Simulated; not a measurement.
## Collinear magnetic orders of BeCr2O4

A self-consistent run ends on one state, which hangs on the start. Several orders of BeCr2O4 are therefore started and their energies compared.

Method: PBEsol with U = 3.5 eV on Cr d; plane-wave spin-polarised DFT, collinear, default PAW files, self-consistent single point.

## (1) Set-up

It takes space group Pnma (No. 62, orthorhombic). The conventional cell has a = 9.811 Å, b = 5.708 Å, c = 4.542 Å, α = 90.00°, β = 90.00°, γ = 90.00°. Nearest to Be lie 4 O at 1.58 to 1.67 Å. Nearest to Cr lie 6 O at 1.97 to 2.05 Å. Nearest to Cr lie 6 O at 1.97 to 2.00 Å. Nearest to O lie 1 Be at 1.58 Å and 3 Cr at 1.97 to 2.01 Å. O has 1 Be at 1.67 Å and 3 Cr at 1.97 Å nearest. Nearest to O lie 1 Be at 1.66 Å and 3 Cr at 2.00 to 2.05 Å. Farther neighbours and most contacts between anions are not listed.

## (2) Run 1 (ferro ++++++++)

The first start has every moment pointing the same way.

Contents of input.yaml:

```yaml
crystal:
  lattice:
    - [9.81139617, 0.0, 0.0]
    - [0.0, 5.7084067092, 0.0]
    - [0.0, 0.0, 4.542211792]
  atoms:
    - { symbol: Be, position: [0.09298666, 0.25, 0.43069202] }
    - { symbol: Be, position: [0.59298666, 0.25, 0.06930798] }
    - { symbol: Be, position: [0.90701334, 0.75, 0.56930798] }
    - { symbol: Be, position: [0.40701334, 0.75, 0.93069202] }
    - { symbol: Cr, position: [0.26972036, 0.25, 0.99740034], spin: 3.0 }
    - { symbol: Cr, position: [0.76972036, 0.25, 0.50259966], spin: 3.0 }
    - { symbol: Cr, position: [0.73027964, 0.75, 0.00259966], spin: 3.0 }
    - { symbol: Cr, position: [0.23027964, 0.75, 0.49740034], spin: 3.0 }
    - { symbol: Cr, position: [0.0, 0.0, 0.0], spin: 3.0 }
    - { symbol: Cr, position: [0.5, 0.5, 0.5], spin: 3.0 }
    - { symbol: Cr, position: [0.0, 0.5, 0.0], spin: 3.0 }
    - { symbol: Cr, position: [0.5, 0.0, 0.5], spin: 3.0 }
    - { symbol: O, position: [0.0923151, 0.25, 0.7774743] }
    - { symbol: O, position: [0.5923151, 0.25, 0.7225257] }
    - { symbol: O, position: [0.9076849, 0.75, 0.2225257] }
    - { symbol: O, position: [0.4076849, 0.75, 0.2774743] }
    - { symbol: O, position: [0.43963056, 0.25, 0.22962259] }
    - { symbol: O, position: [0.93963057, 0.25, 0.27037741] }
    - { symbol: O, position: [0.56036943, 0.75, 0.7703774] }
    - { symbol: O, position: [0.06036943, 0.75, 0.7296226] }
    - { symbol: O, position: [0.16338304, 0.47691595, 0.26033226] }
    - { symbol: O, position: [0.66338304, 0.02308405, 0.23966774] }
    - { symbol: O, position: [0.83661696, 0.97691596, 0.73966774] }
    - { symbol: O, position: [0.33661696, 0.52308405, 0.76033226] }
    - { symbol: O, position: [0.83661696, 0.52308405, 0.73966774] }
    - { symbol: O, position: [0.33661696, 0.97691596, 0.76033226] }
    - { symbol: O, position: [0.16338304, 0.02308405, 0.26033226] }
    - { symbol: O, position: [0.66338304, 0.47691595, 0.23966774] }
magnetization:
  spin_polarized: true
kpoints:
  mp_grid: { grid: [4, 4, 6] }
hamiltonian:
  xc: pbesol
  hubbard:
    sites: [{ species: Cr, l: d, u_eff: 3.5 }]
    projectors: ortho-atomic
scf:
  occupations: { method: fermi_dirac, width: 0.02 }
checkpoint:
  write: ground.run
  compress: false
  write_wavefunctions: false
  write_every: 100000
```

Command:

```bash
dft run input.yaml --threads 32 --pin off --max-ram 92160MiB --backend cuda --events-out ev --progress --plain --runs-dir out --max-vram 78GiB
```

Numbers of over 12 decimals in the logs are rounded to 6 here.

Output:

```text
Engine: dft, aarch64-unknown-linux-gnu
Pseudopotentials: kind: paw
Pseudopotential: Be, paw, valence charge 2, recommended cutoff 420 eV (normal), Be.paw
Pseudopotential: Cr, paw, valence charge 14, recommended cutoff 420 eV (normal), Cr.paw
Pseudopotential: O, paw, valence charge 6, recommended cutoff 420 eV (normal), O.paw
Functional definition: PBEsol
  exchange = pbesol_x
  correlation = pbesol_c
concurrent solve slots: 24 of 32 are kept, ahead of what memory takes: no pass of the eigensolver takes more rounds on 24
device memory: the entry about to start is reckoned to put 17.6 GiB on a device that reports 155.0 GiB free (of which the cap on the GPU budget leaves the run 78.0 GiB)
GPU FFT provider: cuFFT
GPU libraries: cuBLAS 13.8.1, cuFFT 12.4.0, cuSOLVER 12.3.2
GPU matrix products: emulated (plane waves: as basis.precision tells), large ones in fixed point in workspaces of 1.00 GiB
Crystal: 28 atoms, lattice volume = 254.398 Å³
Basis set: ecut = 420 eV, 4977 PW (Γ)
Bands: 148, of which v1, the nominal top of the filled ones, is band 108 counted from 1 (107 counted from 0)
Symmetry: 8 space group operations
Space group: Pnma (ITA 62), of the structure as read, at distance tolerance 6.3e-5 Å
Magnetic group: BNS 62.441 (UNI 539), of the structure as read, at distance tolerance 6.3e-5 Å
k-points: 36 of 96
Non-local potential: Be, projectors of the file, l = 0: 2, l = 1: 2, l = 2: 1
Non-local potential: Cr, projectors of the file, l = 0: 3, l = 1: 2, l = 2: 3, l = 3: 1
Non-local potential: O, projectors of the file, l = 0: 2, l = 1: 2, l = 2: 1
PAW form: soft (Blöchl's): semilocal exchange-correlation on the pseudo side does not see the compensation charge
PAW frozen core: Be, regenerated for the run's functional, and the local potential with it (the file was generated under x = pbe(κ = 0.804, μ = 0.219515), c = pbe(β = 0.066725))
PAW frozen core: Cr, regenerated for the run's functional, and the local potential with it (the file was generated under x = pbe(κ = 0.804, μ = 0.219515), c = pbe(β = 0.066725))
PAW frozen core: O, regenerated for the run's functional, and the local potential with it (the file was generated under x = pbe(κ = 0.804, μ = 0.219515), c = pbe(β = 0.066725))
PAW one-centre angular grid: Be, 110 points (default); XC on 64 Gauss nodes
PAW one-centre angular grid: Cr, 590 points (default); XC on 64 Gauss nodes
PAW one-centre angular grid: O, 110 points (default); XC on 64 Gauss nodes
Initial density: superposition of atomic densities (chi_scale 0.1, normalization cell, long waves kept (reshape's long-wave potential 0.03 eV rms))
Starting moments: Σ|m| = 24 μB on 8 of 28 sites
Initial wavefunctions: pseudopotential atomic-orbital guess
GPU buffer pool allocated for 92160 grid points (all kernels)
GPU transforms: local potential and band sums: pruned to the plane-wave sphere, on 72×40×32
Functional: x = pbesol(κ = 0.804, μ = 0.123457), c = pbesol(β = 0.046)
iter 1 solved again at ethr=2.91e-3 eV; its pass at ethr=3.10e-3 eV (dr2=6.28e0 eV) is discarded
SCF iter   1: F=—  HF=-36122.957530 eV  |F-HF|=—  |Δ(HF+E_count)|=         —  Δρ=4.56e-2 (↑4.56e-2 ↓3.80e-2)  dr2=6.29e0  dr2_m=2.10e0  M=24.000 μB ∫|m|=27.585 μB  β_m=1.00  ethr=2.91e-3  ⟨swp⟩=2.0  Hψ=51315  notcnv=0
preconditioner: auto → Resta (q_TF=auto, 2.655 Å⁻¹)  ε∞=6.6  [insulator: Δε(μ)=0.781 eV  Ē_g=12.164 eV  σ=0.020 eV  W_gap=1.00  n_scr=78 (ndim 8)  ℏωp=28.7 eV  f_vac=0.000  D(μ)=0.00/eV (n_scr^D=0)  ε∞_Penn≈6.6]
spin=Collinear: Resta preconditioning applied to the charge; magnetization (m = ρ↑ − ρ↓) channel mixes plain (no charge-response kernel on spin).
SCF iter   2: F=—  HF=-36128.432670 eV  |F-HF|=—  |Δ(HF+E_count)|=    5.48e0  Δρ=2.42e-2 (↑2.42e-2 ↓2.06e-2)  dr2=3.28e0  dr2_m=6.63e-2  M=24.000 μB ∫|m|=27.697 μB  β_m=0.30  ethr=2.91e-3  ⟨swp⟩=2.5  Hψ=17858  notcnv=0
SCF iter   3: F=—  HF=-36130.838698 eV  |F-HF|=—  |Δ(HF+E_count)|=    2.41e0  Δρ=1.37e-2 (↑1.37e-2 ↓1.09e-2)  dr2=7.73e-1  dr2_m=5.34e-2  M=24.000 μB ∫|m|=27.434 μB  β_m=0.30  ethr=1.52e-3  ⟨swp⟩=2.8  Hψ=20408  notcnv=0  defer=791
SCF iter   4: F=—  HF=-36132.137995 eV  |F-HF|=—  |Δ(HF+E_count)|=    1.30e0  Δρ=7.59e-3 (↑7.59e-3 ↓6.16e-3)  dr2=1.54e-1  dr2_m=4.89e-2  M=24.000 μB ∫|m|=27.146 μB  β_m=0.30  ethr=3.58e-4  ⟨swp⟩=2.6  Hψ=17280  notcnv=0  defer=846
SCF iter   5: F=—  HF=-36132.833820 eV  |F-HF|=—  |Δ(HF+E_count)|=   6.96e-1  Δρ=5.41e-3 (↑5.41e-3 ↓3.78e-3)  dr2=2.96e-2  dr2_m=4.05e-2  M=24.000 μB ∫|m|=26.912 μB  β_m=0.30  ethr=7.15e-5  ⟨swp⟩=2.4  Hψ=17017  notcnv=0  defer=1052
SCF iter   6: F=—  HF=-36133.242281 eV  |F-HF|=—  |Δ(HF+E_count)|=   4.08e-1  Δρ=4.03e-3 (↑4.03e-3 ↓3.56e-3)  dr2=5.49e-3  dr2_m=3.16e-2  M=24.000 μB ∫|m|=26.737 μB  β_m=0.30  ethr=1.37e-5  ⟨swp⟩=2.5  Hψ=20255  notcnv=0  defer=1361
SCF iter   7: F=—  HF=-36133.467138 eV  |F-HF|=—  |Δ(HF+E_count)|=   2.25e-1  Δρ=3.41e-3 (↑3.41e-3 ↓3.37e-3)  dr2=1.01e-3  dr2_m=2.64e-2  M=24.000 μB ∫|m|=26.580 μB  β_m=0.30  ethr=2.54e-6  ⟨swp⟩=2.3  Hψ=18689  notcnv=0  defer=1460
SCF iter   8: F=—  HF=-36133.591536 eV  |F-HF|=—  |Δ(HF+E_count)|=   1.24e-1  Δρ=3.15e-3 (↑3.15e-3 ↓3.04e-3)  dr2=3.53e-4  dr2_m=2.22e-2  M=24.000 μB ∫|m|=26.442 μB  β_m=0.30  ethr=4.66e-7  ⟨swp⟩=2.5  Hψ=19361  notcnv=0  defer=1484
SCF iter   9: F=—  HF=-36133.662480 eV  |F-HF|=—  |Δ(HF+E_count)|=   7.09e-2  Δρ=3.22e-3 (↑3.22e-3 ↓2.44e-3)  dr2=1.99e-3  dr2_m=1.87e-2  M=24.000 μB ∫|m|=26.321 μB  β_m=0.30  ethr=1.64e-7  ⟨swp⟩=2.6  Hψ=18102  notcnv=0  defer=1472
[...]
SCF iter  14: F=—  HF=-36133.757330 eV  |F-HF|=—  |Δ(HF+E_count)|=   5.03e-3  Δρ=1.74e-3 (↑1.74e-3 ↓1.07e-3)  dr2=1.26e-3  dr2_m=4.59e-3  M=24.000 μB ∫|m|=25.976 μB  β_m=0.30  ethr=1.27e-7  ⟨swp⟩=2.5  Hψ=18569  notcnv=0  defer=1499
Mixer restart at iter 14: flushing history
spin-set hold released at iteration 14 (site moments contracting): the magnetisation degrees of freedom join the quasi-Newton model from the next iteration; the mixer history was flushed
SCF iter  15: F=—  HF=-36133.760717 eV  |F-HF|=—  |Δ(HF+E_count)|=   3.39e-3  Δρ=1.32e-3 (↑1.32e-3 ↓1.00e-3)  dr2=4.05e-4  dr2_m=3.14e-3  M=24.000 μB ∫|m|=25.939 μB  β_m=0.65  ethr=1.27e-7  ⟨swp⟩=2.1  Hψ=16496  notcnv=0  defer=1501
SCF iter  16: F=—  HF=-36133.766648 eV  |F-HF|=—  |Δ(HF+E_count)|=   5.93e-3  Δρ=6.76e-4 (↑6.76e-4 ↓9.79e-5)  dr2=8.47e-4  dr2_m=3.40e-4  M=24.000 μB ∫|m|=25.797 μB  β_m=0.61  ethr=1.27e-7  ⟨swp⟩=2.7  Hψ=18429  notcnv=0  defer=1501
SCF iter  17: F=—  HF=-36133.766642 eV  |F-HF|=—  |Δ(HF+E_count)|=   5.86e-6  Δρ=1.43e-4 (↑6.90e-5 ↓1.43e-4)  dr2=4.11e-5  dr2_m=1.61e-5  M=24.000 μB ∫|m|=25.764 μB  β_m=0.80  ethr=1.27e-7  ⟨swp⟩=2.4  Hψ=18092  notcnv=0  defer=1503
SCF iter  18: F=—  HF=-36133.766683 eV  |F-HF|=—  |Δ(HF+E_count)|=   4.12e-5  Δρ=3.10e-5 (↑2.02e-5 ↓3.10e-5)  dr2=2.93e-6  dr2_m=8.94e-7  M=24.000 μB ∫|m|=25.761 μB  β_m=0.90  ethr=1.90e-8  ⟨swp⟩=2.1  Hψ=16016  notcnv=0  defer=1622
SCF iter  19: F=—  HF=-36133.766684 eV  |F-HF|=—  |Δ(HF+E_count)|=   7.64e-7  Δρ=1.04e-5 (↑1.04e-5 ↓5.02e-6)  dr2=4.22e-7  dr2_m=5.20e-8  M=24.000 μB ∫|m|=25.760 μB  β_m=0.78  ethr=1.36e-9  ⟨swp⟩=2.0  Hψ=15850  notcnv=0  defer=1622
iter 20 met the thresholds in force, and the SCF goes on: an eigenvalue changes by 0.52 meV, over its tolerance of 0.50 meV (output.eigenvalues, Limitations)
SCF iter  20: F=-36133.766684 eV  HF=-36133.766684 eV  |F-HF|=2.63e-8  |Δ(HF+E_count)|=   6.42e-8  Δρ=3.35e-6 (↑3.35e-6 ↓2.44e-6)  dr2=4.93e-8  dr2_m=7.03e-9  M=24.000 μB ∫|m|=25.760 μB  β_m=0.80  ethr=4.63e-11  ⟨swp⟩=1.0  Hψ=26905  notcnv=0
SCF iter  21: F=-36133.766684 eV  HF=-36133.766684 eV  |F-HF|=3.75e-9  |Δ(HF+E_count)|=   7.28e-9  Δρ=1.34e-6 (↑1.34e-6 ↓8.46e-7)  dr2=8.66e-9  dr2_m=6.01e-10  M=24.000 μB ∫|m|=25.760 μB  ethr=2.28e-11  ⟨swp⟩=1.0  Hψ=24957  notcnv=0
SCF 1 converged in 21 iterations: F = -36133.766684 eV  dr2 = 8.66e-9
  greatest PAW one-centre occupation: 1.000 electrons in one spin orbital (limit 2), on the Cr atom at site 11 (counted from 0), in its partial waves of l = 0
SCF converged after 21 iterations
an eigenvalue changed by more than its tolerance at an iteration that met the thresholds in force, so the SCF went on 1 time: the last check found none over its tolerance
Magnetization: 24.0000 μB (120.0000 up, 96.0000 down)
Absolute magnetization: 25.7763 μB (∫|ρ↑−ρ↓|, with the PAW one-centre terms)
Spin contamination: 0.2757 ħ² per cell (⟨S²⟩ above its minimum at these occupations)
Per-site moments (μB) at R_I (Å): [(0.00670379, 0.649759), (0.00670379, 0.649759), (0.00670379, 0.649759), (0.00670379, 0.649759), (2.498670, 0.813753), (2.498670, 0.813753), (2.498670, 0.813753), (2.498670, 0.813753), (2.463591, 0.812386), (2.463591, 0.812386), (2.463591, 0.812386), (2.463591, 0.812386), (-0.030872, 0.649759), (-0.030872, 0.649759), (-0.030872, 0.649759), (-0.030872, 0.649759), (-0.035533, 0.689527), (-0.035533, 0.689527), (-0.035533, 0.689527), (-0.035533, 0.689527), (-0.052329, 0.684515), (-0.052329, 0.684515), (-0.052329, 0.684515), (-0.052329, 0.684515), (-0.052329, 0.684515), (-0.052329, 0.684515), (-0.052329, 0.684515), (-0.052329, 0.684515)]
Free energy (F): -36133.766684 eV
Harris-Foulkes:  -36133.766684 eV  (|F-HF|=3.75e-9)
Internal energy: -36133.766684 eV  (E = F + TS)
E sigma→0 (E₀):  -36133.766684 eV
Fermi energy:    11.165658 eV
--- Per-component energies (eV) ---
  E_band       = -1938.047418
  E_kinetic    = 5613.604204
  E_local      = -18310.218347  (includes V_loc(G=0)·N_el)
  E_nonlocal   = 1447.648372
  E_hartree    = 7407.325023
  E_xc         = -2345.488597
  E_vxc        = -2989.885208  (∫ρ·V_xc dr)
  E_hubbard    = 14.701848  (on-site DFT+U / exact-exchange correction)
  E_vhub       = -31.264288  (the Hubbard potential's part of the band-sum identity)
  E_paw        = -12010.668775  (= ΣΔE_a)
  E_vpaw       = -2482.630911  (= ΣTr[D̂ρ^β])
  E_aug_tail   = 0.042263  (compensation charges beyond the density's cutoff)
  E_ewald      = -17952.595404
  E_core_change = 1.882728  (= ΣΔE_core)
  E_smearing   = -0.000000  (= −TS)
  E_closure    = 0.000000  (closes the sum)
  Σ components = -36133.766684   (vs F -36133.766684, Δ=0.00e0)
Occupation matrices written to <dir>
```

Wall time 7.7 s (1 × NVIDIA GB200 with 32 threads of Arm Neoverse V2, shared host); peak memory 1.6 GiB.

In the SCF lines HF is the Harris–Foulkes energy and dr2 the Hartree energy of the density residual, in eV; the loop may stop once dr2 is under the threshold and the program's other checks hold. Hψ counts applications of the Hamiltonian.

Site moment by element, in μB:

```csv
element,atoms,mean,spread (r.m.s.),least,largest
Be,4,0.01,0.00,0.01,0.01
Cr,8,2.48,0.02,2.46,2.50
O,16,-0.04,0.01,-0.05,-0.03
```

The atoms farthest from the mean of their element:

```csv
atom,"x, y, z (Å)",site moment (μB)
Cr12,"4.91, 0.00, 2.27",2.46
Cr11,"0.00, 2.85, 0.00",2.46
Cr10,"4.91, 2.85, 2.27",2.46
Cr9,"0.00, 0.00, 0.00",2.46
Cr8,"2.26, 4.28, 2.26",2.50
Cr7,"7.17, 4.28, 0.01",2.50
Cr6,"7.55, 1.43, 2.28",2.50
Cr5,"2.65, 1.43, 4.53",2.50
```

The run ends ferromagnetic, with moments up to 2.50 μB.

(Continued in part 2 of 3.)

[Logs and program files are shortened in this print: banners, set-up blocks, solver, clock and traceback lines can be left out without a mark of their own.]

[Logs are printed without paths, hosts, clocks, repeated set-up lines and the standing remarks that a program may print on its own settings, such as how far it seeks lower states.]

[Hosts, paths, dates, database ids (printed as entryN), source tags and the programs' standing remarks are cut or masked in the printed files.]

[Where a cell is said to come from a database of computed structures, the database is the Materials Project.]
